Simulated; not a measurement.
# Screening in ZnSiAs2 (I-42d)

Aim: the electronic dielectric constant of ZnSiAs2 (I-42d) by perturbation theory, a sum over states and the RPA step of G0W0.

Calculated with an electronic-structure code; linear response on LDA, plane waves, PAW.

### 1. The structure

It takes space group I-42d (No. 122, tetragonal). Conventional cell: a = 5.607 Å, b = 5.607 Å, c = 10.939 Å, α = 90.00°, β = 90.00°, γ = 90.00°. Zn has 4 As at 2.45 Å nearest. Si has 4 As at 2.37 Å nearest. Nearest to As lie 2 Si at 2.37 Å and 2 Zn at 2.45 Å. Farther neighbours are not listed.

The cell and positions are those that the Materials Project relaxed with its own functionals (PBE, PBE+U or r2SCAN), kept fixed.

### 2. Response to a homogeneous field

The response to a uniform field gives ε∞, a yardstick for the screening that GW builds on its mesh.

This step: dielectric response by perturbation theory, LDA, plane waves, PAW; PAW set soft_1.

Input file input.yaml:

```yaml
crystal:
  lattice:
    - [-2.8034814401, 2.8034814401, 5.4693400406]
    - [2.8034814401, -2.8034814401, 5.4693400406]
    - [2.8034814401, 2.8034814401, -5.4693400406]
  atoms:
    - { symbol: Zn, position: [0.0, 0.0, 0.0] }
    - { symbol: Zn, position: [0.75, 0.25, 0.5] }
    - { symbol: Si, position: [0.5, 0.5, 0.0] }
    - { symbol: Si, position: [0.25, 0.75, 0.5] }
    - { symbol: As, position: [0.875, 0.86220828, 0.48720828] }
    - { symbol: As, position: [0.13779172, 0.625, 0.01279172] }
    - { symbol: As, position: [0.61220828, 0.125, 0.98720828] }
    - { symbol: As, position: [0.375, 0.38779172, 0.51279172] }
kpoints:
  mp_grid: { grid: [6, 6, 6] }
hamiltonian:
  xc: lda
  pseudopotentials: { kind: paw, paw: { folder: soft_1 }, xc_functional: pbe }
scf:
  occupations: { method: fixed }
dielectric: {}
```

The run is started by

```bash
$ dft run input.yaml --threads 24 --pin off --max-ram 82944MiB --backend cuda --events-out ev --progress --plain --runs-dir out --devices 1 --max-vram 78GiB
```

Numbers of over 12 decimals in the logs are rounded to 6 here.

Output:

```text
GPUs: using 1 of 1 available (devices: 1).
Engine: dft, aarch64-unknown-linux-gnu
Pseudopotentials: kind: paw
Pseudopotential: Zn, paw, valence charge 12, recommended cutoff 420 eV (normal), soft_1/Zn.paw
Pseudopotential: Si, paw, valence charge 4, recommended cutoff 420 eV (normal), soft_1/Si.paw
Pseudopotential: As, paw, valence charge 15, recommended cutoff 420 eV (normal), soft_1/As.paw
Functional definition: SPW92
  exchange = slater_x
  correlation = pw_c
[...]
Crystal: 8 atoms, lattice volume = 171.945 Å³
Basis set: ecut = 420 eV, 3387 PW (Γ), exchange–correlation on 96×96×96 points (8 copies of the dense FFT grid, shifted against one another)
Bands: 56, of which v1, the nominal top of the filled ones, is band 46 counted from 1 (45 counted from 0)
Symmetry: 8 space group operations
k-points: 112 of 216 (irreducible under 1 space group operation, time reversal used)
Non-local potential: Zn, projectors of the file, l = 0: 2, l = 1: 2, l = 2: 3, l = 3: 1
Non-local potential: Si, projectors of the file, l = 0: 2, l = 1: 2, l = 2: 1
Non-local potential: As, projectors of the file, l = 0: 2, l = 1: 2, l = 2: 3, l = 3: 1
PAW form: soft (Blöchl's): semilocal exchange-correlation on the pseudo side does not see the compensation charge
PAW frozen core: Zn, regenerated for the run's functional, and the local potential with it (the file was generated under x = pbe(κ = 0.804, μ = 0.219515), c = pbe(β = 0.066725))
PAW frozen core: Si, regenerated for the run's functional, and the local potential with it (the file was generated under x = pbe(κ = 0.804, μ = 0.219515), c = pbe(β = 0.066725))
PAW frozen core: As, regenerated for the run's functional, and the local potential with it (the file was generated under x = pbe(κ = 0.804, μ = 0.219515), c = pbe(β = 0.066725))
PAW one-centre angular grid: Zn, 590 points (default); XC on 64 Gauss nodes
PAW one-centre angular grid: Si, 110 points (default); XC on 64 Gauss nodes
PAW one-centre angular grid: As, 590 points (default); XC on 64 Gauss nodes
Initial density: superposition of atomic densities (chi_scale 0.1, normalization cell, long waves kept (reshape's long-wave potential 0.02 eV rms))
Initial wavefunctions: pseudopotential atomic-orbital guess
[...]
Functional: x = slater, c = lda
SCF iter   1: F=—  HF=-26806.522560 eV  |F-HF|=—  |Δ(HF+E_count)|=         —  Δρ=3.88e-2  dr2=2.10e0  ethr=3.10e-3  ⟨swp⟩=5.0  Hψ=22142  notcnv=0  defer=860
preconditioner: auto → Resta (q_TF=auto, 2.458 Å⁻¹)  ε∞=5.2  [insulator: Δε(μ)=1.034 eV  Ē_g=10.018 eV  n_scr=36 (ndim 8)  ℏωp=20.4 eV  f_vac=0.000  ε∞_Penn≈5.2]
SCF iter   2: F=—  HF=-26806.106755 eV  |F-HF|=—  |Δ(HF+E_count)|=   4.16e-1  Δρ=2.01e-2  dr2=6.12e-1  ethr=2.28e-3  ⟨swp⟩=2.0  Hψ=9428  notcnv=0  defer=727
[...]
SCF iter  12: F=-26805.925032 eV  HF=-26805.925032 eV  |F-HF|=1.46e-11  |Δ(HF+E_count)|=  7.28e-12  Δρ=1.15e-7  dr2=1.72e-11  ethr=1.00e-12  ⟨swp⟩=12.1  Hψ=26274  notcnv=0
SCF 1 converged in 12 iterations: F = -26805.925032 eV  dr2 = 1.72e-11
  greatest PAW one-centre occupation: 0.999 electrons in one spin orbital (limit 2), on the As atom at site 4 (counted from 0), in its partial waves of l = 2
the response reads at least the filled bands of the reference SCF and the lowest empty band at each k-point, and that SCF's band table does not vouch for those bands. The notice of the band table in this run's record says why
[...]
NSCF: frozen V_eff on 1 k-points
[...]
NSCF: frozen V_eff on 1 k-points
[...]
NSCF: frozen V_eff on 1 k-points
[...]
NSCF: frozen V_eff on 1 k-points
[...]
DFPT response loops at Γ: preconditioner auto → Resta (q_TF=auto, 2.458 Å⁻¹)  ε∞=8.0 (no band partly filled); β = 1.00, the filter's whole step (`scf.mixing.beta` (0.50) is not read by the response loops at its default; to damp them type it under 1.00, their step now; it binds the ground state too); Broyden in place of MSR1
── the response to a field inside a basis, on 10×10×12 k-points: an SCF that follows is theirs, and a resumed run solves both again ──
[...]
Bands: 47, of which v1, the nominal top of the filled ones, is band 46 counted from 1 (45 counted from 0)
k-points: 330
[...]
Eigensolver: Dense (330 Hₖ)
SCF iter   1: F=—  HF=-26805.759252 eV  |F-HF|=—  |Δ(HF+E_count)|=         —  Δρ=3.45e-4  dr2=8.65e-5  ethr=1.00e-1
preconditioner: auto → Resta (q_TF=auto, 2.458 Å⁻¹)  ε∞=7.9  [insulator: Δε(μ)=1.031 eV  Ē_g=7.790 eV  n_scr=36 (ndim 8)  ℏωp=20.4 eV  f_vac=0.023  ε∞_Penn≈7.9]
SCF iter   2: F=—  HF=-26805.759251 eV  |F-HF|=—  |Δ(HF+E_count)|=   3.31e-7  Δρ=2.13e-4  dr2=3.41e-5  ethr=9.41e-8
SCF iter   3: F=—  HF=-26805.759255 eV  |F-HF|=—  |Δ(HF+E_count)|=   3.57e-6  Δρ=8.69e-5  dr2=6.67e-6  ethr=3.71e-8
SCF iter   4: F=—  HF=-26805.759252 eV  |F-HF|=—  |Δ(HF+E_count)|=   2.72e-6  Δρ=1.53e-5  dr2=5.17e-7  ethr=7.25e-9
SCF iter   5: F=-26805.759252 eV  HF=-26805.759252 eV  |F-HF|=7.11e-8  |Δ(HF+E_count)|=   1.08e-7  Δρ=7.84e-6  dr2=8.94e-8  ethr=5.62e-10
SCF 1 converged in 5 iterations: F = -26805.759252 eV  dr2 = 8.94e-8
  greatest PAW one-centre occupation: 0.999 electrons in one spin orbital (limit 2), on the As atom at site 7 (counted from 0), in its partial waves of l = 2
[...]
DFPT response loops at Γ: preconditioner auto → Resta (q_TF=auto, 2.458 Å⁻¹)  ε∞=7.6 (no band partly filled); β = 1.00, the filter's whole step (`scf.mixing.beta` (0.50) is not read by the response loops at its default; to damp them type it under 1.00, their step now; it binds the ground state too); Broyden in place of MSR1
SCF converged after 12 iterations
Free energy (F): -26805.925032 eV
Harris-Foulkes:  -26805.925032 eV  (|F-HF|=1.46e-11)
Internal energy: -26805.925032 eV  (E = F + TS)
E sigma→0 (E₀):  -26805.925032 eV
Fermi energy:    7.370617 eV
--- Per-component energies (eV) ---
  E_band       = -1049.406995
  E_kinetic    = 771.200672
  E_local      = -13281.527438  (includes V_loc(G=0)·N_el)
  E_nonlocal   = 129.376223
  E_hartree    = 6573.871199
  E_xc         = -549.151574
  E_vxc        = -496.384146  (∫ρ·V_xc dr)
  E_paw        = -12347.792616  (= ΣΔE_a)
  E_vpaw       = -1319.814480  (= ΣTr[D̂ρ^β])
  E_aug_tail   = -0.000472  (compensation charges beyond the density's cutoff)
  E_ewald      = -8113.484890
  E_core_change = 11.583865  (= ΣΔE_core)
  E_smearing   = -0.000000  (= −TS)
  E_closure    = -0.000000  (closes the sum)
  Σ components = -26805.925032   (vs F -26805.925032, Δ=0.00e0)
--- Band table (eV; the first three rows and the last of 112) ---
  k-point 0: bands = [... 42 lower, 4.9623, 7.2385, 7.2385, 7.3706, 8.3118, 8.4415, 9.0090, 10.3086, ... 6 higher]
  k-point 1: bands = [... 42 lower, 5.1708, 5.6474, 6.6810, 7.1484, 8.8436, 9.3442, 10.1479, 10.4132, ... 6 higher]
  k-point 2: bands = [... 42 lower, 5.5160, 5.6281, 6.2610, 6.9080, 9.2706, 9.4579, 9.6996, 10.5090, ... 6 higher]
  k-point 111: bands = [... 42 lower, 5.4363, 5.4363, 6.1679, 6.1679, 8.6108, 8.6108, 8.7937, 8.7937, ... 6 higher]
--- Dielectric response (ions clamped): 3 representative field directions + reference, inside a basis on a mesh of 1200 k-points (Σ response iterations 15) ---
  ε∞ (high-frequency dielectric tensor):
       13.214093    -0.000000     0.000000
       -0.000000    13.214093     0.000000
        0.000000     0.000000    13.555889
  Born effective charges Z* (e; rows j = field, columns β = displacement):
    site 0:
         1.88534    0.06317   -0.00000
        -0.06317    1.88534    0.00000
         0.00000    0.00000    1.59083
    site 1:
         1.88534   -0.06317    0.00000
         0.06317    1.88534    0.00000
         0.00000    0.00000    1.59083
    site 2:
         1.76242   -0.17286   -0.00000
         0.17286    1.76242   -0.00000
        -0.00000   -0.00000    1.95345
    site 3:
         1.76242    0.17286   -0.00000
        -0.17286    1.76242   -0.00000
         0.00000   -0.00000    1.95345
    site 4:
        -1.77431   -0.00000    0.00000
        -0.00000   -1.87345   -0.08700
         0.00000    0.00633   -1.77214
    site 5:
        -1.87345    0.00000    0.08700
         0.00000   -1.77431    0.00000
        -0.00633    0.00000   -1.77214
    site 6:
        -1.87345   -0.00000   -0.08700
        -0.00000   -1.77431    0.00000
         0.00633    0.00000   -1.77214
    site 7:
        -1.77431   -0.00000    0.00000
         0.00000   -1.87345    0.08700
        -0.00000   -0.00633   -1.77214
  Z* charge neutrality: 9.107e-3 e pre-enforcement
  solved inside a basis spanned on kpoints, on 10×10×12 k-points transformed towards the longest dipole: ε∞ is read to err by 6.3e-2, Z* by 2.0e-2 e (field_mesh: kpoints solves on kpoints); Z* is corrected for what the basis lacks
```

Elapsed: 27 s, on 1 × NVIDIA GB200 (shared by 2 runs) with 24 threads of Arm Neoverse V2, shared host; peak memory 12 GiB.

The column dr2 measures how far the density is from self-consistency, as an energy; F and HF (Harris–Foulkes) agree once it is small.

This step gave:

| Property | Result |
| --- | --- |
| stated error of ε∞ | 0.063 |

One over ε∞ averages 0.08, well under the quarter of exact exchange in PBE0, which by this rule of thumb may open the gap too far.

High-frequency dielectric tensor:

```
13.21  0.00  0.00
 0.00 13.21  0.00
 0.00  0.00 13.56
```

Born effective charge (e), principal values of the symmetric part by kind of site:

```tsv
atom	atoms with these values	low	middle	high	mean
Zn1	2	1.59	1.89	1.89	1.79
Si3	2	1.76	1.76	1.95	1.83
As5	4	-1.89	-1.77	-1.76	-1.81
```

In full for Zn1:

```
 1.89  0.06  0.00
-0.06  1.89  0.00
 0.00  0.00  1.59
```

### 3. Independent-particle spectrum

The independent-particle spectrum shows where the oscillator strength lies, before excitons and local fields.

This step: independent-particle optics on LDA, plane waves, PAW; PAW set soft_1.

input.yaml, as its differences from that of step 2:

```diff
@@ -21,2 +21,4 @@
   occupations: { method: fixed }
-dielectric: {}
+  n_extra_bands: 117
+output:
+  optics: { e_range: [0, 25], de: 0.1, sigma: 0.2 }
```

Output:

```text
[...]
GPUs: using 1 of 1 available (devices: 1).
[...]
concurrent solve slots: 15 of 24 are kept, ahead of what memory takes: no pass of the eigensolver takes more rounds on 15
[...]
Crystal: 8 atoms, lattice volume = 171.945 Å³
Basis set: ecut = 420 eV, 3387 PW (Γ)
Bands: 163, of which v1, the nominal top of the filled ones, is band 46 counted from 1 (45 counted from 0)
Symmetry: 8 space group operations
[...]
k-points: 30 of 216 (time reversal used)
[...]
SCF iter   1: F=—  HF=-26806.521411 eV  |F-HF|=—  |Δ(HF+E_count)|=         —  Δρ=3.88e-2  dr2=2.10e0  ethr=3.10e-3  ⟨swp⟩=4.0  Hψ=17439  notcnv=0  defer=3420
[...]
SCF iter   6: F=—  HF=-26805.925091 eV  |F-HF|=—  |Δ(HF+E_count)|=   2.11e-4  Δρ=6.63e-5  dr2=7.12e-6  ethr=5.27e-7  ⟨swp⟩=2.7  Hψ=2801  notcnv=0  defer=3448
[...]
SCF iter   9: F=—  HF=-26805.925030 eV  |F-HF|=—  |Δ(HF+E_count)|=   1.48e-8  Δρ=1.08e-6  dr2=1.48e-9  ethr=9.34e-11  ⟨swp⟩=2.0  Hψ=2214  notcnv=0  defer=3325
[...]
SCF iter  11: F=-26805.925030 eV  HF=-26805.925030 eV  |F-HF|=1.09e-11  |Δ(HF+E_count)|=  2.55e-11  Δρ=3.29e-8  dr2=1.90e-12  ethr=1.00e-12  ⟨swp⟩=15.7  Hψ=46099  notcnv=0
SCF 1 converged in 11 iterations: F = -26805.925030 eV  dr2 = 1.90e-12
[...]
SCF converged after 11 iterations
[...]
k-point 2: bands = [... 42 lower, 5.5160, 5.6281, 6.2610, 6.9080, 9.2706, 9.4579, 9.6996, 10.5090, ... 12 higher]
  k-point 29: bands = [... 42 lower, 5.4363, 5.4363, 6.1679, 6.1679, 8.6108, 8.6108, 8.7937, 8.7937, ... 12 higher]
```

Wall time 8.3 s (1 × NVIDIA GB200 (shared by 2 runs) with 24 threads); peak memory 3.5 GiB; 71 s of CPU time.

Numbers from this step:

- ε∞ without local fields (xx, yy, zz): 14.05, 14.05, 14.36
- electrons in the f-sum (xx, yy, zz): 41.16, 41.16, 41.16
- bands in the explicit sum (the static value is completed to all bands): 163

The sum gives ε∞ = 14.05 and 14.36 without local fields.

Independent particles, no local fields, Gaussian width 0.2 eV. The ε₂ by photon energy; read off at these points:

```tsv
photon energy (eV)	xx=yy	zz
0.50	0	4.1e-4
1.00	0.192	0.513
1.50	1.40	1.73
2.00	8.20	12.0
2.50	15.9	15.2
3.00	15.1	14.3
3.50	20.7	21.0
3.60	20.9	22.4
3.70	20.4	22.8
4.00	18.8	19.9
4.50	16.9	13.8
5.00	14.3	10.5
5.50	10.1	10.7
6.00	7.43	8.42
6.50	5.91	6.36
7.00	4.30	4.62
7.50	3.18	3.31
8.00	2.75	2.59
8.50	2.25	2.25
9.00	2.04	1.95
9.50	1.69	1.81
10.00	1.40	1.50
10.50	1.09	1.19
11.00	0.885	0.949
11.50	0.751	0.824
12.00	0.653	0.699
12.50	0.606	0.638
13.00	0.550	0.592
13.50	0.498	0.481
14.00	0.428	0.424
14.50	0.401	0.419
15.00	0.368	0.381
15.50	0.316	0.332
16.00	0.301	0.301
16.50	0.287	0.294
17.00	0.266	0.259
17.50	0.243	0.240
18.00	0.227	0.233
18.50	0.210	0.221
19.00	0.197	0.206
19.50	0.201	0.201
20.00	0.195	0.205
20.50	0.180	0.200
21.00	0.176	0.172
21.50	0.162	0.163
22.00	0.151	0.159
22.50	0.143	0.142
23.00	0.142	0.136
23.50	0.130	0.129
24.00	0.125	0.123
24.50	0.116	0.121
25.00	0.111	0.118
```

Independent particles, no local fields, Gaussian width 0.2 eV. Table of loss function by photon energy; read off at these points:

```tsv
photon energy (eV)	xx=yy	zz
0.50	0	0
1.00	7.6e-4	0.00189
1.50	0.00410	0.00463
2.00	0.0123	0.0171
2.50	0.0328	0.0353
3.00	0.0381	0.0360
3.50	0.0398	0.0381
4.00	0.0522	0.0502
4.50	0.0589	0.0661
5.00	0.0645	0.0902
5.50	0.0733	0.0862
6.00	0.0867	0.0870
6.50	0.0992	0.100
7.00	0.109	0.109
7.50	0.130	0.124
8.00	0.158	0.155
8.50	0.179	0.190
9.00	0.205	0.218
9.50	0.228	0.252
10.00	0.237	0.257
10.50	0.266	0.274
11.00	0.325	0.332
11.50	0.380	0.404
12.00	0.497	0.487
12.50	0.633	0.613
13.00	0.778	0.756
13.50	0.924	0.865
14.00	1.21	1.24
14.50	1.58	1.58
15.00	1.90	1.84
15.50	2.61	2.50
16.00	3.22	3.18
16.50	3.49	3.4
16.80	3.60	3.57
17.00	3.58	3.73
17.10	3.56	3.75
17.50	3.39	3.34
18.00	2.89	2.77
18.50	2.37	2.32
19.00	1.83	1.92
19.50	1.54	1.51
20.00	1.33	1.33
20.50	1.14	1.25
21.00	0.979	1.01
21.50	0.834	0.827
22.00	0.719	0.762
22.50	0.601	0.621
23.00	0.564	0.545
23.50	0.480	0.476
24.00	0.430	0.414
24.50	0.376	0.385
25.00	0.335	0.354
```

### 4. RPA screening from the G0W0 run

G0W0 replaces the xc potential by the self-energy, built once from these orbitals. Only a window of levels is corrected, while the sums run over the empty bands that the input names. This step takes PAW set soft_1 files.

This step: G0W0 on LDA, plane waves, PAW; PAW set soft_1.

input.yaml, as its differences from that of step 3:

```diff
@@ -15,3 +15,3 @@
 kpoints:
-  mp_grid: { grid: [6, 6, 6] }
+  mp_grid: { grid: [4, 4, 4] }
 hamiltonian:
@@ -21,4 +21,7 @@
   occupations: { method: fixed }
-  n_extra_bands: 117
-output:
-  optics: { e_range: [0, 25], de: 0.1, sigma: 0.2 }
+gw:
+  n_empty_bands: 942
+  ecut_chi: 180.0
+  qp_bands: [v2, c2]
+  qp_kpoints: band_edges
+  screening: { model: contour_deformation }
```

Output:

```text
GPUs: using 1 of 1 available (devices: 1).
[...]
Crystal: 8 atoms, lattice volume = 171.945 Å³
Basis set: ecut = 420 eV, 3387 PW (Γ)
Bands: 56, of which v1, the nominal top of the filled ones, is band 46 counted from 1 (45 counted from 0)
Symmetry: 8 space group operations
[...]
k-points: 13 of 64 (time reversal used)
[...]
1    47      9.0850    -7.8177    -3.9407   -11.9614  0.7716     9.2890     9.2881  root
     1    48      9.5227   -10.0949    -4.1611   -14.5876  0.7567     9.8571     9.8544  root
[...]
12    45      6.1688   -16.4531     1.5097   -14.5021  0.7492     5.7220     5.7275  root
    12    46      6.1688   -16.4531     1.5097   -14.5021  0.7492     5.7220     5.7275  root
    12    47      8.6110    -7.6502    -3.7540   -11.5557  0.7752     8.7628     8.7624  root
    12    48      8.6110    -7.6502    -3.7540   -11.5557  0.7752     8.7628     8.7624  root
[key lines of the parts left out:]
SCF converged after 9 iterations
```

It took 39 s on 1 × NVIDIA GB200 (shared by 2 runs) with 24 threads; peak memory 3.9 GiB; 1.8 min of CPU time.

This step gave:

- bands summed: 988
- RPA ε∞ on this mesh (eigenvalues): 15.97, 15.97, 17.78
- plane waves in the screening matrix: 951
- G0W0 gap on the mesh: 1.612 eV
- k of the valence top: 0, 0, 0
- k of the conduction bottom: 0, 0, 0
- starting gap on the mesh: 0.9403 eV
- least direct G0W0 gap on the computed points: 1.612 eV

The gap on the mesh goes from 0.94 eV to 1.61 eV, a correction of +0.67 eV, though a band edge has moved to another state.

Mean over the mesh in bins of 0.25 1/Å. Static inverse dielectric function, diagonal against length of q+G:

```tsv
length of q+G (Å⁻¹)	static inverse dielectric function, diagonal
0.31	0.114
0.50	0.162
0.75	0.232
1.01	0.313
1.24	0.388
1.49	0.465
1.75	0.541
2.01	0.609
2.25	0.667
2.51	0.718
2.76	0.760
3.00	0.796
3.25	0.829
3.50	0.858
3.75	0.885
4.00	0.907
4.25	0.925
4.50	0.939
4.75	0.950
5.00	0.959
5.25	0.966
5.50	0.972
5.75	0.977
6.00	0.981
6.25	0.984
6.50	0.987
6.75	0.990
```

### 5. The values together

Times are wall times on 1 × NVIDIA GB200 (shared by 2 runs) with 24 threads of Arm Neoverse V2, shared host, good to a factor of about two.

```tsv
method	mesh	ε∞, low	middle	high	mean	time
perturbation theory (local fields and xc kernel)	6×6×6 (response on 1200 points)	13.21	13.21	13.56	13.33	27 s
sum over states (no local fields)	6×6×6	14.05	14.05	14.36	14.15	8.3 s
RPA with local fields, on the GW mesh	4×4×4	15.97	15.97	17.78	16.57	39 s
```

### 6. What came out

```
perturbation theory (local fields and xc kernel) : 13.21, 13.21, 13.56
sum over states (no local fields)                : 14.05, 14.05, 14.36
RPA with local fields, on the GW mesh            : 15.97, 15.97, 17.78
```

In words: Mean Born effective charge: Zn1 1.79, Si3 1.83, As5 -1.81 e. The ε₂ (xx=yy) has its highest peak at 3.6 eV. The loss function (xx=yy) has its highest peak at 16.8 eV. The sum without local fields gives 14.15 in the mean against 13.33 by perturbation theory; local fields lower ε∞ and the xc kernel gives part of it back, though the sum also carries the error of its own mesh. The RPA values on the 4×4×4 mesh average 1.24 times those of perturbation theory (means 16.57 and 13.33). Without the xc kernel RPA should lie a little lower; it lies higher here. Perturbation theory sums its response on a denser mesh of its own, so the coarser sum of the GW run is the likely cause. LDA usually puts the gap too low, which tends to raise ε∞. Ions are clamped, so the lattice part of the static constant is not in these numbers.

[Paths, hosts, dates, memory and timing lines, banners, echoed tables and standing remarks are left out of the program output.]

[Logs are printed without paths, hosts, clocks, repeated set-up lines and the standing remarks that a program may print on its own settings, such as how far it seeks lower states.]

[Runs of the session that timed out or met a known fault of the program may be left out.]

[Cells called generated may have been cut or substituted from an entry of the Crystallography Open Database or the Materials Project.]

[Hosts, paths, dates, database ids (printed as entryN), source tags and the programs' standing remarks are cut or masked in the printed files.]
